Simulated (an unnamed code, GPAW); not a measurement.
# MoS2: what the settings do to the optical spectrum, part 2 of 2

Settings are changed, step by step, from a base run on MoS2. The cell is first relaxed with the unnamed code.

GPAW 26.7.0; DFT, LDA, plane-wave PAW (GPAW data sets), scalar-relativistic, RPA, optical limit.

So far. Step 6 (Broadening, 0.5 eV): The static polarisability goes from 5.94 to 5.84 Å and the strongest peak goes from 3.23 to 3.59 eV.

**8. Scissors of 1 eV**

A scissors shift moves all empty bands up rigidly, as a cheap stand-in for the quasiparticle correction.

File df.py:

```python
from gpaw.response.df import DielectricFunction

df = DielectricFunction('full.gpw', frequencies={'type': 'nonlinear', 'domega0': 0.03, 'omega2': 8},
                        ecut=80,
                        eta=0.1,
                        nbands=45,
                        truncation='2D',
                        eshift=1,
                        txt='df.txt')
for direction in ['x']:
    df.get_polarizability(xc='RPA', direction=direction, filename=f'df_{direction}.csv')
```

Command:

```bash
$ OMP_NUM_THREADS=1 python df.py
```

Numbers of over 12 decimals in the logs are rounded to 6 here.

What it wrote:

```text
Using integrator: PointIntegrator
NonLinearFrequencyDescriptor(from 0.000 to 86.247 eV, 527 points)
Nonperiodic BCs:  [False False  True]
Using integrator: PointIntegrator
NonLinearFrequencyDescriptor(from 0.000 to 86.247 eV, 527 points)
Nonperiodic BCs:  [False False  True]

Calculating chi0 body with:
    Ground state adapter containing:
    Number of spins: 1
    Number of kpoints: 576
    Number of irreducible kpoints: 157
    Number of completely occupied states: 13
    Number of partially occupied states: 13

    Linear response parametrization:
    q_c: [0.0, 0.0, 0.0]
[...]
Calculating chi0 optical extensions with:
    Ground state adapter containing:
    Number of spins: 1
    Number of kpoints: 576
    Number of irreducible kpoints: 157
    Number of completely occupied states: 13
    Number of partially occupied states: 13

    Linear response parametrization:
    Number of frequency points: 527
    Planewave cutoff: 80.0
    Number of bands: 45
    Number of planewaves: 255
    Broadening (eta): 0.1
Integrating chi0 head and wings.

Symmetries of q_c:
    Direct symmetries (Uq -> q): 4
    Indirect symmetries (TUq -> q): 4
In total 8 allowed symmetries.

157 groups of equivalent kpoints. 72.743056% reduction.

Integral kind: spectral function wings
```

This step gave:

| Item | Value |
| --- | --- |
| static polarisability along x | 4.776 Å |
| strongest absorbance peak | 4.228 eV |
| peak absorbance | 23.77 % |

The absorbance of the free sheet has structure finer than the step of the table below, so its rows give means over 0.5 eV, whole bins alone (the curve runs from 0 to 17.6 eV). Peaks (eV: height): base run 3.22: 19.2, 4.38: 17.3, 6.49: 14.0, 10.88: 14.6; scissors of 1 eV 4.24: 23.7, 5.37: 20.4, 7.50: 15.8, 11.87: 15.7.

The runs together. The absorbance of the free sheet by photon energy; means over each step:

| photon energy (eV) | base run (%) | scissors of 1 eV (%) |
| --- | --- | --- |
| 0.5 | 0.0176 | 0.00738 |
| 1.0 | 0.0832 | 0.0306 |
| 1.5 | 0.354 | 0.0810 |
| 2.0 | 2.41 | 0.194 |
| 2.5 | 6.06 | 0.610 |
| 3.0 | 17.6 | 3.58 |
| 3.5 | 18.0 | 8.21 |
| 4.0 | 14.6 | 22.0 |
| 4.5 | 15.6 | 22.0 |
| 5.0 | 13.6 | 17.7 |
| 5.5 | 11.4 | 18.4 |
| 6.0 | 12.1 | 15.9 |
| 6.5 | 12.9 | 13.2 |
| 7.0 | 10.7 | 13.9 |
| 7.5 | 7.60 | 14.6 |
| 8.0 | 7.76 | 12.1 |
| 8.5 | 6.01 | 8.55 |
| 9.0 | 7.76 | 8.66 |
| 9.5 | 7.97 | 6.70 |
| 10.0 | 8.59 | 8.57 |
| 10.5 | 12.3 | 8.75 |
| 11.0 | 14.0 | 9.35 |
| 11.5 | 11.1 | 13.4 |
| 12.0 | 9.80 | 15.1 |
| 12.5 | 9.33 | 12.0 |
| 13.0 | 7.67 | 10.5 |
| 13.5 | 8.17 | 10.0 |
| 14.0 | 7.90 | 8.26 |
| 14.5 | 6.71 | 8.74 |
| 15.0 | 6.25 | 8.45 |
| 15.5 | 5.98 | 7.17 |
| 16.0 | 5.38 | 6.67 |
| 16.5 | 4.62 | 6.38 |
| 17.0 | 3.60 | 5.73 |

The static polarisability goes from 5.94 to 4.78 Å and the strongest peak goes from 3.23 to 4.23 eV.

**9. Local-field cutoff, 20 eV**

Local fields come from the short-wavelength part of the response; the cutoff sets how many plane waves describe it.

File df.py:

```python
from gpaw.response.df import DielectricFunction

df = DielectricFunction('full.gpw', frequencies={'type': 'nonlinear', 'domega0': 0.03, 'omega2': 8},
                        ecut=20,
                        eta=0.1,
                        nbands=45,
                        truncation='2D',
                        txt='df.txt')
for direction in ['z']:
    df.get_polarizability(xc='RPA', direction=direction, filename=f'df_{direction}.csv')
```

Command:

```bash
$ OMP_NUM_THREADS=1 python df.py
```

What it wrote:

```text
Using integrator: PointIntegrator
NonLinearFrequencyDescriptor(from 0.000 to 86.247 eV, 527 points)
Nonperiodic BCs:  [False False  True]
Using integrator: PointIntegrator
NonLinearFrequencyDescriptor(from 0.000 to 86.247 eV, 527 points)
Nonperiodic BCs:  [False False  True]

Calculating chi0 body with:
    Ground state adapter containing:
    Number of spins: 1
    Number of kpoints: 576
    Number of irreducible kpoints: 157
    Number of completely occupied states: 13
    Number of partially occupied states: 13

    Linear response parametrization:
    q_c: [0.0, 0.0, 0.0]
[...]
Calculating chi0 optical extensions with:
    Ground state adapter containing:
    Number of spins: 1
    Number of kpoints: 576
    Number of irreducible kpoints: 157
    Number of completely occupied states: 13
    Number of partially occupied states: 13

    Linear response parametrization:
    Number of frequency points: 527
    Planewave cutoff: 20.0
    Number of bands: 45
    Number of planewaves: 13
    Broadening (eta): 0.1
Integrating chi0 head and wings.

Symmetries of q_c:
    Direct symmetries (Uq -> q): 4
    Indirect symmetries (TUq -> q): 4
In total 8 allowed symmetries.

157 groups of equivalent kpoints. 72.743056% reduction.

Integral kind: spectral function wings
```

The local-field cutoff is low, so local fields may not be converged.

The Im polarisability per area has structure finer than the step of the table below, so its rows give means over 0.5 eV, whole bins alone (the curve runs from 0 to 17.6 eV). Peaks (eV: height): base run 9.09: 0.100, 15.83: 0.214, 17.39: 0.240; local-field cutoff, 20 eV 9.02: 0.0902, 16.75: 0.201.

The runs together. Im polarisability per area against photon energy; means over each step:

| photon energy (eV) | base run (Å) | local-field cutoff, 20 eV (Å) |
| --- | --- | --- |
| 0.5 | 1.4e-4 | 1.4e-4 |
| 1.0 | 2.9e-4 | 2.9e-4 |
| 1.5 | 4.7e-4 | 4.6e-4 |
| 2.0 | 7.2e-4 | 7.0e-4 |
| 2.5 | 0.00130 | 0.00126 |
| 3.0 | 0.00561 | 0.00538 |
| 3.5 | 0.0105 | 0.0101 |
| 4.0 | 0.0111 | 0.0110 |
| 4.5 | 0.0182 | 0.0202 |
| 5.0 | 0.0203 | 0.0205 |
| 5.5 | 0.0189 | 0.0177 |
| 6.0 | 0.0306 | 0.0291 |
| 6.5 | 0.0339 | 0.0318 |
| 7.0 | 0.0530 | 0.0494 |
| 7.5 | 0.0513 | 0.0513 |
| 8.0 | 0.0630 | 0.0618 |
| 8.5 | 0.0734 | 0.0697 |
| 9.0 | 0.0896 | 0.0823 |
| 9.5 | 0.0827 | 0.0733 |
| 10.0 | 0.0760 | 0.0699 |
| 10.5 | 0.0809 | 0.0678 |
| 11.0 | 0.0700 | 0.0588 |
| 11.5 | 0.0961 | 0.0841 |
| 12.0 | 0.105 | 0.0916 |
| 12.5 | 0.109 | 0.0948 |
| 13.0 | 0.124 | 0.107 |
| 13.5 | 0.121 | 0.106 |
| 14.0 | 0.123 | 0.105 |
| 14.5 | 0.132 | 0.114 |
| 15.0 | 0.156 | 0.137 |
| 15.5 | 0.176 | 0.147 |
| 16.0 | 0.201 | 0.171 |
| 16.5 | 0.200 | 0.181 |
| 17.0 | 0.230 | 0.190 |

**10. Result**

Missteps, static runs and runs along another axis are left out of this table.

The series side by side:

| no. | run | static polarisability along x (Å) | strongest absorbance peak (eV) |
| --- | --- | --- | --- |
| 1 | dielectric function, RPA | 5.945 | 3.228 |
| 2 | broadening, 0.5 eV | 5.836 | 3.590 |
| 3 | fewer bands | 5.774 | 3.233 |
| 4 | scissors of 1 eV | 4.776 | 4.228 |

**11. Results**

| Property | Result |
| --- | --- |
| static polarisability along x | 5.94 Å |
| strongest absorbance peak | 3.23 eV |
| peak absorbance | 19.2 % |

In words: The static polarisability moves most in “scissors of 1 eV” (-20 %), “fewer bands” (-3 %) and “broadening, 0.5 eV” (-2 %). In the base run the highest peak of the absorbance is 19.2 % of normally incident light, at 3.23 eV (E ∥ x, up to 18 eV). Across the runs of step 10 the static polarisability along x runs from 4.78 Å (scissors of 1 eV) to 5.94 Å (dielectric function, RPA). Excitons and phonon-assisted transitions are missing; LDA gaps are as a rule too small, which pulls the onset down and the polarisability up. The sum runs over mesh points, so small or evenly spaced maxima can still be ripples of the mesh. The curves end at 18 eV, about where the summed bands run out. GPAW gives the polarisability directly, with the Coulomb interaction cut off across the sheet. In this version of GPAW the matrix elements of the optical limit are incomplete, which can lower ε − 1 by up to a tenth where first-row anions or d states rule, and shift it by more in d metals. Besides steps told in other documents, this task had 1 run with a known fault of program or setting; those not told in a step above aren't shown.

[Machine, clock and banner lines and Python warnings are left out of the logs.]

[Logs are printed without paths, hosts, clocks, repeated set-up lines and the standing remarks that a program may print on its own settings, such as how far it seeks lower states.]

[Hosts, paths, dates, database ids (printed as entryN), source tags and the programs' standing remarks are cut or masked in the printed files.]
